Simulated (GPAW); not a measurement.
## Angle-resolved view of the (110) face of fcc Au (8-atom slab)

Aim: the bands that angle-resolved photoemission would see on the (110) face of fcc Au (8-atom slab), and the vacuum level. Spin–orbit coupling is left out of the bands unless a step names it.

Calculated with GPAW 26.7.0; DFT, PBEsol, PAW datasets of GPAW, plane waves, scalar-relativistic.

The database entry behind the starting cell differs from later determinations by our own check (0.1 to 0.3 % short, probably kX units), so it need not match the best structure at ambient conditions.

## (1) Starting point

Symmetry: Fm-3m, No. 225, cubic system. Conventional cell: a = 4.070 Å, b = 4.070 Å, c = 4.070 Å, α = 90.00°, β = 90.00°, γ = 90.00°. Nearest to Au lie 12 Au at 2.88 Å.

Coordinates:

```cif
data_structure
_symmetry_space_group_name_H-M 'P 1'
_symmetry_Int_Tables_number 1
_cell_length_a 2.8779
_cell_length_b 2.8779
_cell_length_c 2.8779
_cell_angle_alpha 60.000
_cell_angle_beta 60.000
_cell_angle_gamma 60.000
_cell_volume 16.85
loop_
_atom_site_label
_atom_site_type_symbol
_atom_site_fract_x
_atom_site_fract_y
_atom_site_fract_z
_atom_site_occupancy
Au1 Au 0.00000 0.00000 0.00000 1
```

## (2) The crystal that the slab is cut from

The crystal itself, as given and without relaxation, is the reference for what the surface changes.

Input file run.py:

```python
import json
import numpy as np
from ase import Atoms
from ase.parallel import paropen
from gpaw import GPAW, PW, FermiDirac, Mixer, MixerDif, setup_paths

setup_paths.insert(0, '.')
atoms = Atoms(['Au'],
              cell=[[0.0, 2.035, 2.035], [2.035, 0.0, 2.035], [2.035, 2.035, 0.0]],
              scaled_positions=[[0.0, 0.0, 0.0]],
              pbc=(True, True, True))
params = dict(mode=PW(420),
              xc='PBEsol',
              kpts={'size': (10, 10, 10), 'gamma': True},
              occupations=FermiDirac(0.05),
              nbands=-4,
              maxiter=200,
              txt='gs.txt')
atoms.calc = calc = GPAW(**params)
atoms.get_potential_energy()
ef = calc.get_fermi_level()
nk, ns = len(calc.get_ibz_k_points()), calc.get_number_of_spins()
out = dict(free=atoms.get_potential_energy(force_consistent=True), ef=ef, nel=calc.get_number_of_electrons(), cell=atoms.cell[:], frac=atoms.get_scaled_positions(wrap=False),
           eig=[[calc.get_eigenvalues(k, s) for k in range(nk)] for s in range(ns)], forces=atoms.get_forces(apply_constraint=False))
with paropen('out.json', 'w') as f:
    json.dump(out, f, default=lambda a: a.tolist())
```

The run is started by

```sh
$ gpaw-setup -f PBEsol Au > setup.log
$ OMP_NUM_THREADS=1 mpirun -n 8 gpaw python run.py > run.log
```

The runs that follow: relaxing the atoms; bands by layer; core levels by total-energy differences. Settings of the main run: cutoff 420 eV, 10×14×1 k-mesh, Fermi-Dirac occupations, smearing width 0.05 eV, gpaw pw, DOS method Gaussian, spectral half width 0.08 eV, supercell matrix ([1, 0, 0], [0, 1, 0], [0, 0, 1]), primitive lattice ([4.07, 0.0, 0.0], [0.0, 2.877925, 0.0], [0.0, 0.0, 26.072736]) Å, weights of the smooth orbitals' Fourier coefficients, renormalised.

**Question.** What will these runs give for the work function?

The Fermi level of the (110) face of fcc Au (8-atom slab) lies 5.11 eV below the vacuum. Only the strongest levels a point were stored, too few to count surface states. Small or evenly spaced maxima in the DOS and spectra can be ripples of the k-mesh or the slab's few quantum-well levels.

```
work function : 5.11 eV
```

Spin–orbit coupling is left out, which matters for the heavy atoms here. The slab's own atoms span 10.1 Å, so bulk bands appear as a few quantum-well levels, and states of the two faces can mix.

Wall times in the study that this comes from, which may hold more runs than are used here (GPAW, PBEsol, Au, cutoff 420 eV):

| run | atoms | k-mesh | hardware | wall time |
| --- | --- | --- | --- | --- |
| SCF | 1 | 10×10×10 | 8 MPI ranks of Arm Neoverse V1, shared host | 3.6 s |
| relaxation | 8 | 8×10×1 | 8 MPI ranks of Arm Neoverse V1, shared host | 3.5 min |
| SCF and bands | 8 | 10×14×1 | 8 MPI ranks of Arm Neoverse V1, shared host | 1.9 min |
| SCF (stopped at its time limit) | 32 | 6×8×1 | 8 MPI ranks of Arm Neoverse V1, overloaded host | 46 min |

[Logs are printed without paths, hosts, clocks, repeated set-up lines and the standing remarks that a program may print on its own settings, such as how far it seeks lower states.]

[Hosts, paths, dates, database ids (printed as entryN), source tags and the programs' standing remarks are cut or masked in the printed files.]

[Maps of the electrostatic potential energy from the unnamed code leave out the sawtooth potential of an applied field or a dipole correction, so their vacuum need not be flat; work functions include it.]
